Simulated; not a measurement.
**Collinear magnetic orders of RuBr3**

Does RuBr3 prefer parallel or opposed moments?

Program: an electronic-structure code. Level of theory: PBEsol with U = 2 eV on Ru d; plane-wave spin-polarised DFT, collinear, default PAW files, self-consistent single point. Results are calculated unless marked as measured.

## Step 1: The starting structure

It takes space group P6_3/mcm (No. 193, hexagonal). Conventional cell: a = 6.488 Å, b = 6.488 Å, c = 5.859 Å, α = 90.00°, β = 90.00°, γ = 120.00°. Nearest to Ru lie 6 Br at 2.49 Å. Nearest to Br lie 2 Ru at 2.49 Å. Farther neighbours and most contacts between anions are not listed.

## Step 2: Run 1 (ferro ++)

A self-consistent run from these starting moments shows which magnetic state they lead to.

All moments start parallel, the simplest order.

input.yaml reads:

```yaml
crystal:
  lattice:
    - [6.4875, 0.0, 0.0]
    - [-3.24375, 5.6183398071, 0.0]
    - [0.0, 0.0, 5.859]
  atoms:
    - { symbol: Ru, position: [0.0, 0.0, 0.0], spin: 2.0 }
    - { symbol: Ru, position: [0.0, 0.0, 0.5], spin: 2.0 }
    - { symbol: Br, position: [0.3107, 0.3107, 0.25] }
    - { symbol: Br, position: [0.0, 0.3107, 0.75] }
    - { symbol: Br, position: [0.6893, 0.0, 0.25] }
    - { symbol: Br, position: [0.6893, 0.6893, 0.75] }
    - { symbol: Br, position: [0.0, 0.6893, 0.25] }
    - { symbol: Br, position: [0.3107, 0.0, 0.75] }
magnetization:
  spin_polarized: true
kpoints:
  mp_grid: { grid: [4, 4, 4] }
hamiltonian:
  xc: pbesol
  hubbard: { sites: [{ species: Ru, l: d, u_eff: 2.0 }] }
scf:
  occupations: { method: fermi_dirac, width: 0.1 }
checkpoint:
  write: ground.run
  compress: false
  write_wavefunctions: false
  write_every: 100000
```

Run with:

```
$ dft run input.yaml --threads 8 --pin off --max-ram 15360MiB --backend cpu --events-out ev --progress --plain --runs-dir out
```

Numbers of over 12 decimals in the logs are rounded to 6 here.

What it wrote:

```text
Ru: projections on atomic orbitals take those of the free atom [Ar 3d10] 4s2 4p6 4d7 5s1, of charge +0.00 (hamiltonian.pseudopotentials.projection_atoms); the dataset's partial waves leave at most 8.1e-6 of an orbital's norm unspanned inside its sphere
Br: projections on atomic orbitals take those of the free atom [Ar 3d10] 4s2 4p5, of charge +0.00 (hamiltonian.pseudopotentials.projection_atoms); the dataset's partial waves leave at most 2.8e-6 of an orbital's norm unspanned inside its sphere
Engine: dft, aarch64-unknown-linux-gnu
Pseudopotentials: kind: paw
Pseudopotential: Ru, paw, valence charge 16, recommended cutoff 420 eV (normal), Ru.paw
Pseudopotential: Br, paw, valence charge 7, recommended cutoff 420 eV (normal), Br.paw
Functional definition: PBEsol
  exchange = pbesol_x
  correlation = pbesol_c
Crystal: 8 atoms, lattice volume = 213.555 Å³
Basis set: ecut = 420 eV, 4219 PW (Γ)
Bands: 47, of which v1, the nominal top of the filled ones, is band 37 counted from 1 (36 counted from 0)
Symmetry: 24 space group operations
Space group: P63/mcm (ITA 193), of the structure as read, at distance tolerance 6.0e-5 Å
Magnetic group: BNS 193.253 (UNI 1483), of the structure as read, at distance tolerance 6.0e-5 Å
k-points: 12 of 64
Non-local potential: Ru, projectors of the file, l = 0: 3, l = 1: 2, l = 2: 2, l = 3: 1
Non-local potential: Br, projectors of the file, l = 0: 2, l = 1: 2, l = 2: 2
PAW form: soft (Blöchl's): semilocal exchange-correlation on the pseudo side does not see the compensation charge
PAW frozen core: Ru, regenerated for the run's functional, and the local potential with it (the file was generated under x = pbe(κ = 0.804, μ = 0.219515), c = pbe(β = 0.066725))
PAW frozen core: Br, regenerated for the run's functional, and the local potential with it (the file was generated under x = pbe(κ = 0.804, μ = 0.219515), c = pbe(β = 0.066725))
PAW one-centre angular grid: Ru, 590 points (default); XC on 64 Gauss nodes
PAW one-centre angular grid: Br, 110 points (default); XC on 64 Gauss nodes
Initial density: superposition of atomic densities (chi_scale 0.1, normalization cell, long waves kept (reshape's long-wave potential 0.03 eV rms))
Starting moments: Σ|m| = 4 μB on 2 of 8 sites
Initial wavefunctions: pseudopotential atomic-orbital guess
Functional: x = pbesol(κ = 0.804, μ = 0.123457), c = pbesol(β = 0.046)
SCF iter   1: F=—  HF=-28050.881918 eV  |F-HF|=—  |Δ(HF+E_count)|=         —  Δρ=3.66e-2 (↑3.13e-2 ↓3.66e-2)  dr2=6.36e0  dr2_m=1.35e0  M=2.000 μB ∫|m|=2.577 μB  β_m=0.30  ethr=3.10e-3  ⟨swp⟩=10.3  Hψ=5334  notcnv=0  defer=14
preconditioner: auto → Kerker (q_TF=auto, 2.287 Å⁻¹)  [metal: Δε(μ)=0.069 eV  Ē_g=9.726 eV  σ=0.100 eV  W_gap=0.17  n_scr=46 (ndim 8)  ℏωp=19.4 eV  f_vac=0.036  D(μ)=4.15/eV (n_scr^D=20)]
spin=Collinear: Kerker preconditioning applied to the charge; magnetization (m = ρ↑ − ρ↓) channel mixes plain (no charge-response kernel on spin).
SCF iter   2: F=—  HF=-28050.847430 eV  |F-HF|=—  |Δ(HF+E_count)|=   3.45e-2  Δρ=2.66e-2 (↑2.66e-2 ↓2.48e-2)  dr2=2.99e0  dr2_m=7.57e-1  M=1.988 μB ∫|m|=2.444 μB  β_m=0.30  ethr=3.10e-3  ⟨swp⟩=1.8  Hψ=1402  notcnv=0  defer=18
SCF iter   3: F=—  HF=-28050.607729 eV  |F-HF|=—  |Δ(HF+E_count)|=   2.40e-1  Δρ=1.98e-2 (↑1.98e-2 ↓1.29e-2)  dr2=4.58e-1  dr2_m=4.46e-1  M=1.901 μB ∫|m|=2.287 μB  β_m=0.30  ethr=3.10e-3  ⟨swp⟩=3.3  Hψ=1810  notcnv=0  defer=18
SCF iter   4: F=—  HF=-28050.705388 eV  |F-HF|=—  |Δ(HF+E_count)|=   9.77e-2  Δρ=1.28e-2 (↑1.06e-2 ↓1.28e-2)  dr2=1.03e-1  dr2_m=2.60e-1  M=1.870 μB ∫|m|=2.171 μB  β_m=0.30  ethr=6.19e-4  ⟨swp⟩=2.2  Hψ=2221  notcnv=0  defer=24
SCF iter   5: F=—  HF=-28050.820721 eV  |F-HF|=—  |Δ(HF+E_count)|=   1.15e-1  Δρ=9.95e-3 (↑9.39e-3 ↓9.95e-3)  dr2=3.95e-2  dr2_m=1.73e-1  M=1.781 μB ∫|m|=2.025 μB  β_m=0.30  ethr=1.40e-4  ⟨swp⟩=1.1  Hψ=1153  notcnv=0  defer=24
SCF iter   6: F=—  HF=-28050.902849 eV  |F-HF|=—  |Δ(HF+E_count)|=   8.21e-2  Δρ=8.21e-3 (↑6.78e-3 ↓8.21e-3)  dr2=1.65e-2  dr2_m=1.08e-1  M=1.756 μB ∫|m|=1.947 μB  β_m=0.30  ethr=5.34e-5  ⟨swp⟩=2.0  Hψ=1716  notcnv=0  defer=24
SCF iter   7: F=—  HF=-28050.949590 eV  |F-HF|=—  |Δ(HF+E_count)|=   4.67e-2  Δρ=6.52e-3 (↑6.52e-3 ↓6.27e-3)  dr2=1.79e-3  dr2_m=7.94e-2  M=1.666 μB ∫|m|=1.823 μB  β_m=0.30  ethr=2.23e-5  ⟨swp⟩=1.7  Hψ=1448  notcnv=0  defer=24
SCF iter   8: F=—  HF=-28050.984188 eV  |F-HF|=—  |Δ(HF+E_count)|=   3.46e-2  Δρ=5.54e-3 (↑5.54e-3 ↓5.34e-3)  dr2=9.69e-4  dr2_m=5.75e-2  M=1.595 μB ∫|m|=1.724 μB  β_m=0.30  ethr=2.42e-6  ⟨swp⟩=2.0  Hψ=1869  notcnv=0  defer=24
Mixer restart at iter 8: flushing history
spin-set hold released at iteration 8 (site moments contracting): the magnetisation degrees of freedom join the quasi-Newton model from the next iteration; the mixer history was flushed
SCF iter   9: F=—  HF=-28051.006808 eV  |F-HF|=—  |Δ(HF+E_count)|=   2.26e-2  Δρ=4.96e-3 (↑4.96e-3 ↓4.60e-3)  dr2=2.39e-3  dr2_m=4.38e-2  M=1.520 μB ∫|m|=1.628 μB  β_m=0.39  ethr=1.31e-6  ⟨swp⟩=2.1  Hψ=1665  notcnv=0  defer=24
[...]
SCF iter  15: F=—  HF=-28051.129190 eV  |F-HF|=—  |Δ(HF+E_count)|=   7.75e-5  Δρ=3.67e-4 (↑3.67e-4 ↓2.41e-4)  dr2=1.22e-4  dr2_m=1.20e-4  M=0.050 μB ∫|m|=0.053 μB  β_m=0.97  ethr=1.45e-7  ⟨swp⟩=2.0  Hψ=1961  notcnv=0  defer=24
SCF iter  16: F=—  HF=-28051.129397 eV  |F-HF|=—  |Δ(HF+E_count)|=   2.07e-4  Δρ=1.91e-4 (↑1.91e-4 ↓9.02e-5)  dr2=4.87e-5  dr2_m=2.45e-5  M=0.021 μB ∫|m|=0.023 μB  β_m=0.95  ethr=1.45e-7  ⟨swp⟩=2.0  Hψ=1929  notcnv=0  defer=24
SCF iter  17: F=—  HF=-28051.129443 eV  |F-HF|=—  |Δ(HF+E_count)|=   4.60e-5  Δρ=3.13e-5 (↑3.13e-5 ↓1.64e-5)  dr2=8.68e-7  dr2_m=8.66e-7  M=0.004 μB ∫|m|=0.004 μB  β_m=0.92  ethr=6.58e-8  ⟨swp⟩=2.0  Hψ=1877  notcnv=0  defer=24
iter 18 did not close the SCF: its close was put off for a magnetic moment that had not settled (scf_convergence_deferred on its scf_iter line)
SCF iter  18: F=-28051.129445 eV  HF=-28051.129445 eV  |F-HF|=1.73e-8  |Δ(HF+E_count)|=   1.56e-6  Δρ=3.69e-6 (↑3.69e-6 ↓1.90e-6)  dr2=3.54e-8  dr2_m=9.84e-9  M=-0.000 μB ∫|m|=0.000 μB  β_m=0.96  ethr=1.35e-10  ⟨swp⟩=2.0  Hψ=3993  notcnv=0
iter 19 did not close the SCF: its close was put off for a magnetic moment that had not settled (scf_convergence_deferred on its scf_iter line)
SCF iter  19: F=-28051.129445 eV  HF=-28051.129445 eV  |F-HF|=2.52e-9  |Δ(HF+E_count)|=   2.66e-8  Δρ=2.55e-6 (↑2.55e-6 ↓9.55e-7)  dr2=1.14e-8  dr2_m=4.61e-9  M=0.000 μB ∫|m|=0.000 μB  β_m=0.98  ethr=4.78e-11  ⟨swp⟩=1.4  Hψ=3216  notcnv=0
iter 20 did not close the SCF: its close was put off for a magnetic moment that had not settled (scf_convergence_deferred on its scf_iter line)
SCF iter  20: F=-28051.129445 eV  HF=-28051.129445 eV  |F-HF|=1.31e-10  |Δ(HF+E_count)|=   1.10e-8  Δρ=6.72e-7 (↑6.72e-7 ↓2.05e-7)  dr2=1.84e-9  dr2_m=1.82e-10  M=0.000 μB ∫|m|=0.000 μB  β_m=0.99  ethr=1.54e-11  ⟨swp⟩=1.0  Hψ=3007  notcnv=0
SCF iter  21: F=-28051.129445 eV  HF=-28051.129445 eV  |F-HF|=0.00e0  |Δ(HF+E_count)|=   1.01e-9  Δρ=9.34e-8 (↑9.34e-8 ↓5.51e-8)  dr2=5.27e-11  dr2_m=3.68e-12  M=-0.000 μB ∫|m|=0.000 μB  ethr=2.48e-12  ⟨swp⟩=1.0  Hψ=3026  notcnv=0
SCF 1 converged in 21 iterations: F = -28051.129445 eV  dr2 = 5.27e-11
  greatest PAW one-centre occupation: 0.998 electrons in one spin orbital (limit 2), on the Ru atom at site 1 (counted from 0), in its partial waves of l = 0
WARN: the starting moments were not kept: the SCF closed with an absolute magnetisation of 3.3e-6 μB, where they sum to 4 μB in size (2 sites). That is at most 0.1 of that sum. Measured as dr2_m measures the in/out step, that magnetisation stands 1.6e-12 eV from none, at or under the dr2_threshold of 1.0e-7 eV: it is no larger than a step whose dr2_m would equal this threshold. The system may hold no moment; this SCF [...]
SCF converged after 21 iterations
Magnetization: -0.0000 μB (37.0000 up, 37.0000 down)
Absolute magnetization: 0.0000 μB (∫|ρ↑−ρ↓|, with the PAW one-centre terms)
Spin contamination: 0.0000 ħ² per cell (⟨S²⟩ above its minimum at these occupations)
Per-site moments (μB) at R_I (Å): [(6.744525305708114e-8, 1.027813), (6.74452530059303e-8, 1.027813), (-8.766052215955236e-8, 1.027813), (-8.766052199528276e-8, 1.027813), (-8.766052220945225e-8, 1.027813), (-8.766052210620858e-8, 1.027813), (-8.766052205600837e-8, 1.027813), (-8.766052223518156e-8, 1.027813)]
Free energy (F): -28051.129445 eV
Harris-Foulkes:  -28051.129445 eV  (|F-HF|=0.00e0)
Internal energy: -28050.980142 eV  (E = F + TS)
E sigma→0 (E₀):  -28051.054793 eV
Entropy (-TS):   -0.149303 eV (-18.663 meV/atom)
Fermi energy:    5.376932 eV
--- Per-component energies (eV) ---
  E_band       = -705.398550
  E_kinetic    = 1825.579198
  E_local      = -7915.818255  (includes V_loc(G=0)·N_el)
  E_nonlocal   = 1118.122492
  E_hartree    = 2942.896920
  E_xc         = -1942.196975
  E_vxc        = -1093.018273  (∫ρ·V_xc dr)
  E_hubbard    = 3.182594  (on-site DFT+U / exact-exchange correction)
  E_vhub       = -7.874647  (the Hubbard potential's part of the band-sum identity)
  E_paw        = -20019.067233  (= ΣΔE_a)
  E_vpaw       = -518.183201  (= ΣTr[D̂ρ^β])
  E_aug_tail   = -0.000356  (compensation charges beyond the density's cutoff)
  E_ewald      = -4064.738741
  E_core_change = 1.060214  (= ΣΔE_core)
  E_smearing   = -0.149303  (= −TS)
  E_closure    = 0.000000  (closes the sum)
  Σ components = -28051.129445   (vs F -28051.129445, Δ=0.00e0)
Occupation matrices written to <dir>
```

Run time: 4.7 s. Hardware: 8 threads of Arm Neoverse V1, shared host; peak memory 0.89 GiB; 32 s of CPU time.

The column dr2 measures how far the density is from self-consistency, as an energy; F and HF (Harris–Foulkes) agree once it is small.

The site moment vanishes on all atoms.

The run ends non-magnetic by the rule used here (no moment over 0.15 μB; the largest is 0.000).

## Step 3: Run 2 (antiferro q=(0,1/2,1/2) +−+−)

Wavevectors q are in fractions of the reciprocal vectors of the first cell as typed.

Opposed moments come next.

This order needs a doubled cell of 16 atoms.

input.yaml, the sections that differ from step 2:

```yaml
crystal:
  lattice:
    - [6.4875, 0.0, 0.0]
    - [-6.4875, 11.2366796142, 0.0]
    - [-3.24375, 5.6183398071, 5.859]
  atoms:
    - { symbol: Ru, position: [0.0, 0.0, 0.0], spin: 2.0 }
    - { symbol: Ru, position: [0.0, 0.5, 0.0], spin: -2.0 }
    - { symbol: Ru, position: [0.0, 0.75, 0.5], spin: 2.0 }
    - { symbol: Ru, position: [0.0, 0.25, 0.5], spin: -2.0 }
    - { symbol: Br, position: [0.3107, 0.03035, 0.25] }
    - { symbol: Br, position: [0.3107, 0.53035, 0.25] }
    - { symbol: Br, position: [0.0, 0.78035, 0.75] }
    - { symbol: Br, position: [0.0, 0.28035, 0.75] }
    - { symbol: Br, position: [0.6893, 0.875, 0.25] }
    - { symbol: Br, position: [0.6893, 0.375, 0.25] }
    - { symbol: Br, position: [0.6893, 0.96965, 0.75] }
    - { symbol: Br, position: [0.6893, 0.46965, 0.75] }
    - { symbol: Br, position: [0.0, 0.21965, 0.25] }
    - { symbol: Br, position: [0.0, 0.71965, 0.25] }
    - { symbol: Br, position: [0.3107, 0.625, 0.75] }
    - { symbol: Br, position: [0.3107, 0.125, 0.75] }
# magnetization, kpoints, hamiltonian, scf, checkpoint: as in step 2
```

What it wrote:

```text
[...]
Crystal: 16 atoms, lattice volume = 427.109 Å³
Basis set: ecut = 420 eV, 8403 PW (Γ)
Bands: 94, of which v1, the nominal top of the filled ones, is band 74 counted from 1 (73 counted from 0)
Symmetry: 4 space group operations
[...]
k-points: 18 of 64 (time reversal used)
[...]
Starting moments: Σ|m| = 8 μB on 4 of 16 sites
Starting magnetic order: antiferromagnet; a translation exchanges its spin sublattices: spin-degenerate at every k-point
[...]
SCF iter   1: F=—  HF=-56101.652395 eV  |F-HF|=—  |Δ(HF+E_count)|=         —  Δρ=3.37e-2 (↑3.37e-2 ↓3.37e-2)  dr2=1.15e1  dr2_m=2.67e0  M=0.000 μB ∫|m|=5.116 μB  β_m=0.30  ethr=3.10e-3  ⟨swp⟩=9.0  Hψ=7797  notcnv=0  defer=35
[...]
SCF iter  23: F=-56102.240552 eV  HF=-56102.240552 eV  |F-HF|=1.46e-11  |Δ(HF+E_count)|=   4.06e-9  Δρ=1.97e-7 (↑1.97e-7 ↓1.97e-7)  dr2=2.85e-10  dr2_m=5.38e-11  M=0.000 μB ∫|m|=0.000 μB  ethr=1.00e-12  ⟨swp⟩=2.0  Hψ=5631  notcnv=0
SCF 1 converged in 23 iterations: F = -56102.240552 eV  dr2 = 2.85e-10
[...]
Symmetry: 2 space group operations
k-points: 24 of 64 (time reversal used)
[...]
Starting moments: Σ|m| = 8 μB on 4 of 16 sites; this step starts from the density that it was given
[...]
the translation (0, 0.5, 0) carries every atom to within crystal.symmetry.tolerance of an atom of its element with the starting moment reversed, but both spin channels are solved: the run starts from a saved state that isn't shown to keep it, or this solve from the single point that its walk made first
iter 1 solved again at ethr=1.00e-12 eV; its pass at ethr=6.76e-7 eV (dr2=1.16e-9 eV) is discarded
[...]
SCF iter   5: F=-56102.240552 eV  HF=-56102.240552 eV  |F-HF|=8.15e-10  |Δ(HF+E_count)|=   1.24e-9  Δρ=1.48e-7 (↑1.48e-7 ↓1.22e-7)  dr2=8.49e-10  dr2_m=1.99e-11  M=-0.000 μB ∫|m|=0.000 μB  ethr=8.67e-12  ⟨swp⟩=1.0  Hψ=9216  notcnv=0
[...]
SCF converged after 23 iterations
Magnetization: 0.0000 μB (74.0000 up, 74.0000 down)
Absolute magnetization: 0.0001 μB (∫|ρ↑−ρ↓|, with the PAW one-centre terms)
[...]
Per-site moments (μB) at R_I (Å): [(8.609646469957925e-6, 1.027813), (-8.609646469957924e-6, 1.027813), (8.609646469850698e-6, 1.027813), (-8.609646469850698e-6, 1.027813), (4.823263216667619e-7, 1.027813), (-4.823263216667621e-7, 1.027813), (4.8543241678306313e-17, 1.027813), (-4.854304348960514e-17, 1.027813), (2.515538361117967e-7, 1.027813), (-2.5155383611179675e-7, 1.027813), (3.948836894698653e-19, 1.027813), (-3.947569965793156e-19, 1.027813), (-4.823263217039401e-7, 1.027813), (4.823263217039388e-7, 1.027813), (2.470615925991068e-18, 1.027813), (-2.4708389610292315e-18, 1.027813)]
Free energy (F): -56102.240552 eV
[...]
Internal energy: -56101.906181 eV  (E = F + TS)
E sigma→0 (E₀):  -56102.073366 eV
Entropy (-TS):   -0.334371 eV (-20.898 meV/atom)
Fermi energy:    5.377570 eV
[...]
--- Band table (eV; the first three rows and the last of 36) ---
  k-point 0 ↑: bands = [... 70 lower, 4.9154, 5.0869, 5.0869, 5.3568, 5.3569, 6.0298, 6.7332, 6.7334, ... 16 higher]
  k-point 1 ↑: bands = [... 70 lower, 4.8383, 5.2611, 5.3066, 5.3068, 5.5331, 5.7493, 7.1248, 7.1387, ... 16 higher]
  k-point 2 ↑: bands = [... 70 lower, 4.9899, 4.9899, 4.9900, 4.9900, 5.3618, 6.1511, 6.9182, 7.3845, ... 16 higher]
  k-point 17 ↓: bands = [... 70 lower, 4.7817, 5.0490, 5.0832, 5.0832, 5.2429, 6.1917, 7.0218, 7.2053, ... 16 higher]
Occupation matrices written to <dir>
```

Run time: 3.7 min. Hardware: 8 threads; peak memory 5 GiB.

(Part 1 of 2 ends here.)

[Logs and program files are shortened in this print: banners, set-up blocks, solver, clock and traceback lines can be left out without a mark of their own.]

[Logs are printed without paths, hosts, clocks, repeated set-up lines and the standing remarks that a program may print on its own settings, such as how far it seeks lower states.]

[Hosts, paths, dates, database ids (printed as entryN), source tags and the programs' standing remarks are cut or masked in the printed files.]

[Where a cell is said to come from a database of computed structures, the database is the Materials Project.]
